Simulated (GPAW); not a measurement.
# Angle-resolved view of bilayer T-TiS2, part 2 of 4

Aim: the bands that angle-resolved photoemission would see on bilayer T-TiS2, and the vacuum level.

GPAW 26.7.0; DFT, PBE, PAW datasets of GPAW, plane waves, scalar-relativistic.

So far. Step 2 (The crystal that the slab is cut from): The DOS rests on a finite mesh, so a small value at the Fermi level is uncertain.

### 3. Relaxation

System of this step: TiS2. The cell holds 6 atoms: 4 S and 2 Ti. Cell: a = 3.412 Å, b = 3.412 Å, c = 23.543 Å, α = 90.0°, β = 90.0°, γ = 120.0°. It derives from TiS2. How the cell was made: sheets cut from a layered crystal; 2 sheets. Regions: L1, 1 atom (1 S); L2, 1 atom (1 Ti); L3, 1 atom (1 S); rest, 3 atoms (2 S and 1 Ti). Vacuum lies along c.

Levels and vacuum steps follow bond lengths, so the atoms are relaxed first.

Input file run.py:

```python
import json
import numpy as np
from ase import Atoms
from ase.parallel import paropen
from gpaw import GPAW, PW, FermiDirac, Mixer, MixerDif, setup_paths
from ase.constraints import FixAtoms
from ase.optimize import BFGS
from ase.filters import FrechetCellFilter

atoms = Atoms(['S', 'Ti', 'S', 'S', 'Ti', 'S'],
              cell=[[3.412, 0.0, 0.0], [-1.706, 2.954879, 0.0], [0.0, 0.0, 23.5425]],
              scaled_positions=[[0.333333, 0.666667, 0.681427], [0.0, 0.0, 0.620951], [0.666667, 0.333333, 0.560476], [0.333333, 0.666667, 0.439524], [0.0, 0.0, 0.379049], [0.666667, 0.333333, 0.318573]],
              pbc=(True, True, True))
params = dict(mode=PW(420),
              xc='PBE',
              kpts={'size': (6, 6, 1), 'gamma': True},
              occupations=FermiDirac(0.02),
              nbands=-8,
              maxiter=200,
              txt='gs.txt',
              mixer=Mixer(0.05, 8, 80))
atoms.calc = calc = GPAW(**params)
opt = BFGS(FrechetCellFilter(atoms, mask=[1, 1, 0, 0, 0, 1]), trajectory='relax.traj', logfile='relax.log')
done = opt.run(fmax=0.03, steps=45)
atoms.get_potential_energy()
ef = calc.get_fermi_level()
nk, ns = len(calc.get_ibz_k_points()), calc.get_number_of_spins()
out = dict(free=atoms.get_potential_energy(force_consistent=True), ef=ef, nel=calc.get_number_of_electrons(), cell=atoms.cell[:], frac=atoms.get_scaled_positions(wrap=False),
           eig=[[calc.get_eigenvalues(k, s) for k in range(nk)] for s in range(ns)], forces=atoms.get_forces(apply_constraint=False), done=bool(done))
out['v'] = calc.get_electrostatic_potential().mean(axis=(0, 1))
with paropen('out.json', 'w') as f:
    json.dump(out, f, default=lambda a: a.tolist())
```

On the command line:

```sh
OMP_NUM_THREADS=1 mpirun -n 4 gpaw python run.py > run.log
```

Numbers of over 12 decimals in the logs are rounded to 6 here.

What it wrote:

```text
__  _  _
 | _ |_)|_||  |
 |__||  | ||/\| - 26.7.0

units:  Angstrom and eV
cores:  4
OpenMP: True

Versions:

Paths:

Git-hashes:

OMP_NUM_THREADS: 1

Environment variables:
  GPAW_CPUPY:          False
  GPAW_DEBUG:          False
  GPAW_MPI_BACKEND:    cgpaw
  GPAW_MPI_OPTIONS:    None
  GPAW_NO_C_EXTENSION: False
  GPAW_NO_GPU_MPI:     False
  GPAW_TRACE:          False
  GPAW_USE_GPUS:       False

Input parameters:
  mode=PW(ecut=420.0),
  kpts=MonkhorstPack(size=(6, 6, 1), gamma=True),
  maxiter=200,
  mixer=Pulay(name='pulay', nmaxold=8, beta=0.05, weight=80, sigma=0.015, g_ss=None),
  nbands=-8,
  occupations=Occupations(name='fermi-dirac', width=0.02, fixmagmom=False),
  xc=XC(name='PBE')

Diagonalizing LCAO Hamiltonian
Converting LCAO to pw mode

         S

       Ti
            S

         S

       Ti
            S

Atoms  # Å, Bohr magnetons
|   | symbol |         x |        y |         z |    initial magnetic moments |
|---|--------|-----------|----------|-----------|-----------------------------|
| 0 |      S | -0.000002 | 1.969920 | 16.042495 | ( 0.0000,  0.0000,  0.0000) |
| 1 |     Ti |  0.000000 | 0.000000 | 14.618739 | ( 0.0000,  0.0000,  0.0000) |
| 2 |      S |  1.706002 | 0.984959 | 13.195006 | ( 0.0000,  0.0000,  0.0000) |
| 3 |      S | -0.000002 | 1.969920 | 10.347494 | ( 0.0000,  0.0000,  0.0000) |
| 4 |     Ti |  0.000000 | 0.000000 |  8.923761 | ( 0.0000,  0.0000,  0.0000) |
| 5 |      S |  1.706002 | 0.984959 |  7.500005 | ( 0.0000,  0.0000,  0.0000) |

Unit cell  # Å
| periodic |         x |        y |         z |   lengths |     angles |
|----------|-----------|----------|-----------|-----------|------------|
|      yes |  3.412000 | 0.000000 |  0.000000 |  3.412000 |  90.000000 |
|      yes | -1.706000 | 2.954879 |  0.000000 |  3.412000 |  90.000000 |
|      yes |  0.000000 | 0.000000 | 23.542500 | 23.542500 | 119.999997 |

Number of symmetries: 2
Symmetry operations  # r_c * U_cc + t_c -> r_c
|   | kind |            matrix            |
|---|------|------------------------------|
| 0 |  E   |  1, 0, 0,  0, 1, 0,  0, 0, 1 |
| 1 |  i   | -1, 0, 0,  0,-1, 0,  0, 0,-1 |

BZ-sampling:
  Number of BZ points: 36
  Number of IBZ points: 20

  Monkhorst-Pack size: [6, 6, 1]
  Monkhorst-Pack shift: [0.083333, 0.083333, 0.0]

K-points  # in reciprocal-cell coordinates
|     |                                coordinates |     weight |
|-----|--------------------------------------------|------------|
|   0 | (  0.00000000,   0.00000000,   0.00000000) | 0.02777778 |
|   1 | (  0.00000000,   0.16666667,   0.00000000) | 0.05555556 |
|   2 | (  0.00000000,   0.33333333,   0.00000000) | 0.05555556 |
|   3 | (  0.00000000,   0.50000000,   0.00000000) | 0.02777778 |
|   4 | (  0.16666667,  -0.33333333,   0.00000000) | 0.05555556 |
|   5 | (  0.16666667,  -0.16666667,   0.00000000) | 0.05555556 |
|   6 | (  0.16666667,   0.00000000,   0.00000000) | 0.05555556 |
|   7 | (  0.16666667,   0.16666667,   0.00000000) | 0.05555556 |
|   8 | (  0.16666667,   0.33333333,   0.00000000) | 0.05555556 |
|   9 | (  0.16666667,   0.50000000,   0.00000000) | 0.05555556 |
| ... |                                            |            |
|  19 | (  0.50000000,   0.50000000,   0.00000000) | 0.02777778 |

Plane wave coefficients: 4658
Cutoff: 420.0 eV

Spin-components: 1 (collinear spins)
Bands:           32
Projectors:      32
Spin-degeneracy: 2
Datatype:        complex128

  Storage: CPU
  Wave functions: 47_503_360 bytes (11_875_840 per core)
  Projectors: 38_596_480 bytes (9_649_120 per core)

Parallelization:
  kpt:    4
  domain: 1
  band:   1

Density:
  Valence electrons: 48.0
  Components: 1
  Grid points: [ 18  18 112]
  Charge: 0.0  # |e|

Potential:
  Grid points: [ 18  18 112]

species:
  S:
    name:    Sulfur
    Z:       16.0
    valence: 6
    core:    10
    charge:  0.0  # [|e|]
    file:    S.PBE.gz
    compensation charges:
      type: gauss
      rc: 0.24  # [Å]
      lmax: 2
    cutoffs:
      filter: 1.77  # [Å]
      core: 1.66  # [Å]
    projectors
    | kind |    occ | energy [eV] | rcut [Å] |
    |------|--------|-------------|----------|
    |   3s |  2.000 |     -17.254 |    0.974 |
    |   3p |  4.000 |      -7.008 |    0.979 |
    |    s |        |       9.957 |    0.974 |
    |    p |        |      20.203 |    0.979 |
    |    d |        |       0.000 |    0.900 |

    Using partial waves for S as LCAO basis

  Ti:
    name:    Titanium
    Z:       22.0
    valence: 12
    core:    10
    charge:  0.0  # [|e|]
    file:    Ti.PBE.gz
    compensation charges:
      type: gauss
      rc: 0.38  # [Å]
      lmax: 2
    cutoffs:
      filter: 2.23  # [Å]
      core: 1.02  # [Å]
    projectors
    | kind |    occ | energy [eV] | rcut [Å] |
    |------|--------|-------------|----------|
    |   3s |  2.000 |     -62.623 |    1.270 |
    |   4s |  2.000 |      -4.466 |    1.270 |
    |   3p |  6.000 |     -38.862 |    1.058 |
    |   4p |  0.000 |      -1.466 |    1.058 |
    |   3d |  2.000 |      -4.258 |    1.058 |
    |    d |        |      22.953 |    1.058 |

    Using partial waves for Ti as LCAO basis

Reference energy: -89878.508154  # eV

eigensolver:
  PPCG
  Converge bands: occupied
  niter=2

density mixing:
  Pulay-Mixer
  Linear mixing parameters: 0.05
  Old densities: 8
  Fourier metric: weight=80, sigma=0.015

occupation numbers:
  Fermi-Dirac:
    width: 0.0200  # eV

poisson solver:
  ecut: 3360.0  # eV

xc functional:
  name: PBE with 2 nearest neighbor stencil

Initialization done in: 2.846 s

convergence criteria:
- Maximum [total energy] change in last 3 cyles: 0.0005 eV / valence electron
- Maximum integral of absolute [dens]ity change: 0.0001 electrons / valence electron
- Maximum integral of absolute [eigenst]ate change: 4e-08 eV^2 / valence electron
maximum number of iterations: 200

SCF iterations
|iter     |     time |      energy | eigst |  dens |
|---------|----------|-------------|-------|-------|
|iter:   1|       0s |  -38.974177 | +0.10 |       |
|iter:   2|       1s |  -38.442025 | -1.44 | -1.03 |
|iter:   3|       2s |  -37.496811 | -0.74 | -1.10 |
|iter:   4|       3s |  -37.549128 | -1.46 | -1.35 |
|iter:   5|       5s |  -37.335578 | -1.11 | -1.31 |
|iter:   6|       6s |  -37.297718 | -1.87 | -1.61 |
|iter:   7|       7s |  -37.309153 | -2.93 | -1.63 |
|iter:   8|       8s |  -37.302625c| -2.89 | -1.99 |
|iter:   9|       9s |  -37.299951c| -3.96 | -2.30 |
|iter:  10|      11s |  -37.298690c| -4.18 | -2.41 |
|iter:  11|      12s |  -37.298106c| -4.33 | -2.52 |
[...]
Stress computation time: 1.219  # s

Forces  # eV/Ang
|        x |        y |        z |
|----------|----------|----------|
| -0.00004 |  0.00003 |  0.05240 |  # S    0
| -0.00000 | -0.00001 |  0.00416 |  # Ti   1
|  0.00003 | -0.00002 | -0.03838 |  # S    2
| -0.00003 |  0.00002 |  0.03838 |  # S    3
|  0.00000 |  0.00001 | -0.00416 |  # Ti   4
|  0.00004 | -0.00003 | -0.05240 |  # S    5

Force computation time: 0.163  # s
Interpolating wave functions to new cell

         S

       Ti
            S

         S

       Ti
            S

Atoms  # Å, Bohr magnetons
|   | symbol |         x |         y |         z |    initial magnetic moments |
|---|--------|-----------|-----------|-----------|-----------------------------|
| 0 |      S | -0.000025 |  1.979388 | 16.502023 | ( 0.0000,  0.0000,  0.0000) |
| 1 |     Ti | -0.000002 | -0.000008 | 15.025141 | ( 0.0000,  0.0000,  0.0000) |
| 2 |      S |  1.714210 |  0.989675 | 13.572015 | ( 0.0000,  0.0000,  0.0000) |
| 3 |      S | -0.000029 |  1.979376 |  9.970485 | ( 0.0000,  0.0000,  0.0000) |
| 4 |     Ti |  0.000002 |  0.000008 |  8.517359 | ( 0.0000,  0.0000,  0.0000) |
| 5 |      S |  1.714205 |  0.989663 |  7.040477 | ( 0.0000,  0.0000,  0.0000) |

Unit cell  # Å
| periodic |         x |        y |         z |   lengths |     angles |
|----------|-----------|----------|-----------|-----------|------------|
|      yes |  3.428359 | 0.000002 |  0.000000 |  3.428359 |  90.000000 |
|      yes | -1.714178 | 2.969050 |  0.000000 |  3.428362 |  90.000000 |
|      yes |  0.000000 | 0.000000 | 23.542500 | 23.542500 | 119.999925 |

Number of symmetries: 2
Symmetry operations  # r_c * U_cc + t_c -> r_c
|   | kind |            matrix            |
|---|------|------------------------------|
| 0 |  E   |  1, 0, 0,  0, 1, 0,  0, 0, 1 |
| 1 |  i   | -1, 0, 0,  0,-1, 0,  0, 0,-1 |

BZ-sampling:
  Number of BZ points: 36
  Number of IBZ points: 20

  Monkhorst-Pack size: [6, 6, 1]
  Monkhorst-Pack shift: [0.083333, 0.083333, 0.0]

K-points  # in reciprocal-cell coordinates
|     |                                coordinates |     weight |
|-----|--------------------------------------------|------------|
[...]
|   3 | (  0.00000000,   0.50000000,   0.00000000) | 0.02777778 |
|   4 | (  0.16666667,  -0.33333333,   0.00000000) | 0.05555556 |
|   5 | (  0.16666667,  -0.16666667,   0.00000000) | 0.05555556 |
|   6 | (  0.16666667,   0.00000000,   0.00000000) | 0.05555556 |
|   7 | (  0.16666667,   0.16666667,   0.00000000) | 0.05555556 |
|   8 | (  0.16666667,   0.33333333,   0.00000000) | 0.05555556 |
|   9 | (  0.16666667,   0.50000000,   0.00000000) | 0.05555556 |
| ... |                                            |            |
|  19 | (  0.50000000,   0.50000000,   0.00000000) | 0.02777778 |

Plane wave coefficients: 4700
Cutoff: 420.0 eV

Spin-components: 1 (collinear spins)
Bands:           32
Projectors:      32
Spin-degeneracy: 2
Datatype:        complex128

  Storage: CPU
  Wave functions: 48_117_760 bytes (12_029_440 per core)
  Projectors: 39_095_680 bytes (9_773_920 per core)

Parallelization:
  kpt:    4
  domain: 1
  band:   1

Density:
  Valence electrons: 48.0
  Components: 1
  Grid points: [ 18  18 112]
  Charge: 0.0  # |e|

Potential:
  Grid points: [ 18  18 112]

species:
  S:
    name:    Sulfur
    Z:       16.0
    valence: 6
    core:    10
    charge:  0.0  # [|e|]
    file:    S.PBE.gz
    compensation charges:
      type: gauss
      rc: 0.24  # [Å]
      lmax: 2
    cutoffs:
      filter: 1.77  # [Å]
      core: 1.66  # [Å]
    projectors
    | kind |    occ | energy [eV] | rcut [Å] |
    |------|--------|-------------|----------|
    |   3s |  2.000 |     -17.254 |    0.974 |
    |   3p |  4.000 |      -7.008 |    0.979 |
    |    s |        |       9.957 |    0.974 |
    |    p |        |      20.203 |    0.979 |
    |    d |        |       0.000 |    0.900 |

    Using partial waves for S as LCAO basis

  Ti:
    name:    Titanium
    Z:       22.0
    valence: 12
    core:    10
    charge:  0.0  # [|e|]
    file:    Ti.PBE.gz
    compensation charges:
      type: gauss
      rc: 0.38  # [Å]
      lmax: 2
    cutoffs:
      filter: 2.23  # [Å]
      core: 1.02  # [Å]
    projectors
    | kind |    occ | energy [eV] | rcut [Å] |
    |------|--------|-------------|----------|
    |   3s |  2.000 |     -62.623 |    1.270 |
    |   4s |  2.000 |      -4.466 |    1.270 |
    |   3p |  6.000 |     -38.862 |    1.058 |
    |   4p |  0.000 |      -1.466 |    1.058 |
    |   3d |  2.000 |      -4.258 |    1.058 |
    |    d |        |      22.953 |    1.058 |

    Using partial waves for Ti as LCAO basis

Reference energy: -89878.508154  # eV

eigensolver:
  PPCG
  Converge bands: occupied
  niter=2

density mixing:
  Pulay-Mixer
  Linear mixing parameters: 0.05
  Old densities: 8
  Fourier metric: weight=80, sigma=0.015

occupation numbers:
  Fermi-Dirac:
    width: 0.0200  # eV

poisson solver:
  ecut: 3360.0  # eV

xc functional:
  name: PBE with 2 nearest neighbor stencil

Initialization done in: 0.447 s

convergence criteria:
- Maximum [total energy] change in last 3 cyles: 0.0005 eV / valence electron
- Maximum integral of absolute [dens]ity change: 0.0001 electrons / valence electron
- Maximum integral of absolute [eigenst]ate change: 4e-08 eV^2 / valence electron
maximum number of iterations: 200

SCF iterations
|iter     |     time |      energy | eigst |  dens |
|---------|----------|-------------|-------|-------|
|iter:   1|     298s | -377.767007 | +2.04 |       |
[...]
|iter:   7|     306s |  -47.122748 | +0.05 | -0.80 |
|iter:   8|     307s |  -45.127201 | -0.62 | -0.72 |
|iter:   9|     308s |  -40.531944 | -0.87 | -0.72 |
|iter:  10|     309s |  -37.684225 | -0.48 | -0.93 |
|iter:  11|     311s |  -37.345578 | -1.12 | -1.40 |
|iter:  12|     312s |  -37.596831 | -1.28 | -1.62 |
|iter:  13|     313s |  -37.295685 | -1.53 | -1.51 |
|iter:  14|     314s |  -37.290981 | -2.14 | -1.97 |
[...]
|iter:  19|     320s |  -37.279036c| -3.82 | -2.66 |
|iter:  20|     321s |  -37.278986c| -4.56 | -2.83 |
|iter:  21|     323s |  -37.278968c| -5.62 | -3.25 |
|iter:  22|     324s |  -37.278951c| -6.26 | -3.27 |
|iter:  23|     325s |  -37.278956c| -6.01 | -3.31 |
|iter:  24|     326s |  -37.278950c| -5.73 | -3.54 |
|iter:  25|     327s |  -37.278950c| -6.58 | -3.84 |
|iter:  26|     329s |  -37.278949c| -7.11 | -3.94 |
|iter:  27|     330s |  -37.278947c| -6.85 | -4.03c|
|iter:  28|     331s |  -37.278948c| -7.60c| -4.24c|

Converged in 28 steps
SCF loop duration: 34.441 s (1.230 s/step)
Energy contributions relative to reference atoms: (reference = -89878.508154)

Energy contributions:
  Kinetic:          29.007854
  Coulomb:         -36.428825
  Zero:              0.355567
  External:          0.000000
  Xc:              -30.210631
  Entropy:          -0.005825
  Spinorbit:         0.000000
  ----------------------------
  Free energy:     -37.281860
  Extrapolated:    -37.278948

dipole moment: (0.000001, 0.000001, 0.000009)  # |e|*Ang

Fermi level: -0.218
Eigenvalues  # (at kpt = [0.000, 0.000, 0.000])
| band index |      eig [eV] | occ [0-2] |
|------------|---------------|-----------|
[...]
|        ... |               |           |
[...]
|         24 |         0.239 |     0.000 |
|         25 |         0.239 |     0.000 |
|         26 |         0.240 |     0.000 |
|         27 |         0.240 |     0.000 |
|        ... |               |           |
|         31 |         3.153 |     0.000 |

No gap
No difference between direct/indirect transitions

Stress tensor  # eV/Ang^3
|         x |        y |         z |
|-----------|----------|-----------|
|  0.009733 | 0.000001 | -0.000003 |
|  0.000001 | 0.009734 |  0.000002 |
| -0.000003 | 0.000002 |  0.014367 |

Stress computation time: 1.224  # s

Forces  # eV/Ang
|        x |        y |        z |
|----------|----------|----------|
|  0.00014 | -0.
```

Run time: 8.6 min. Hardware: 4 MPI ranks of Intel Xeon 6975P-C (Granite Rapids), shared host.

Relaxation path (22 of 23):

```tsv
step	energy less that of the first step (eV)	largest force (eV/Å)	volume (Å³)
1	0.0000	0.0971	237.36
2	-0.0002	0.0861	237.34
3	-0.0011	0.1396	237.22
4	-0.0017	0.1149	237.24
5	-0.0044	0.0676	237.33
6	-0.0087	0.1466	237.47
7	-0.0138	0.2674	237.77
8	-0.0176	0.2204	237.81
9	-0.0245	0.2786	238.52
10	-0.0292	0.1833	238.56
11	-0.0238	0.2497	238.37
13	-0.0319	0.0524	238.60
14	0.0188	0.5921	239.64
15	0.4077	1.8696	236.86
16	-0.0321	0.1112	238.84
17	-0.0338	0.0409	238.69
18	-0.0338	0.0215	238.57
19	-0.0337	0.0157	238.49
20	-0.0333	0.0408	238.13
21	-0.0328	0.0441	237.83
22	-0.0298	0.0392	236.20
23	-0.0308	0.0168	236.47
```

```tsv
cell as run	before	after	change
a (Å)	3.412	3.406	-0.2 %
b (Å)	3.412	3.406	-0.2 %
```

The atoms that moved most (Å, along periodic axes as changes of fractional coordinates times the final cell, across vacuum about the mean position):

```tsv
atom	dx	dy	dz	length
S1	0.000	0.000	0.404	0.404
S6	0.000	0.000	-0.404	0.404
Ti5	0.000	0.000	-0.399	0.399
Ti2	0.000	0.000	0.399	0.399
S4	0.000	0.000	-0.393	0.393
S3	0.000	0.000	0.393	0.393
```

The relaxed structure:

```cif
data_structure
_symmetry_space_group_name_H-M 'P 1'
_symmetry_Int_Tables_number 1
_cell_length_a 3.4056
_cell_length_b 3.4056
_cell_length_c 23.5425
_cell_angle_alpha 90.000
_cell_angle_beta 90.000
_cell_angle_gamma 120.000
_cell_volume 236.47
loop_
_atom_site_label
_atom_site_type_symbol
_atom_site_fract_x
_atom_site_fract_y
_atom_site_fract_z
_atom_site_occupancy
S1 S 0.33333 0.66667 0.69857 1
Ti2 Ti 0.00000 0.00000 0.63788 1
S3 S 0.66667 0.33334 0.57716 1
S4 S 0.33333 0.66666 0.42284 1
Ti5 Ti 0.00000 0.00000 0.36212 1
S6 S 0.66667 0.33333 0.30143 1
```

Numbers from this step:

| Item | Value |
| --- | --- |
| free energy | -37.33 eV |
| Fermi energy | -0.1073 eV |
| work function, upper face | 5.767 eV |
| work function, lower face | 5.767 eV |

The relaxation ends with a reported largest force of 0.017 eV/Å.

(Continued in part 3 of 4.)

[Logs are printed without paths, hosts, clocks, repeated set-up lines and the standing remarks that a program may print on its own settings, such as how far it seeks lower states.]

[Hosts, paths, dates, database ids (printed as entryN), source tags and the programs' standing remarks are cut or masked in the printed files.]

[Maps of the electrostatic potential energy from the unnamed code leave out the sawtooth potential of an applied field or a dipole correction, so their vacuum need not be flat; work functions include it.]
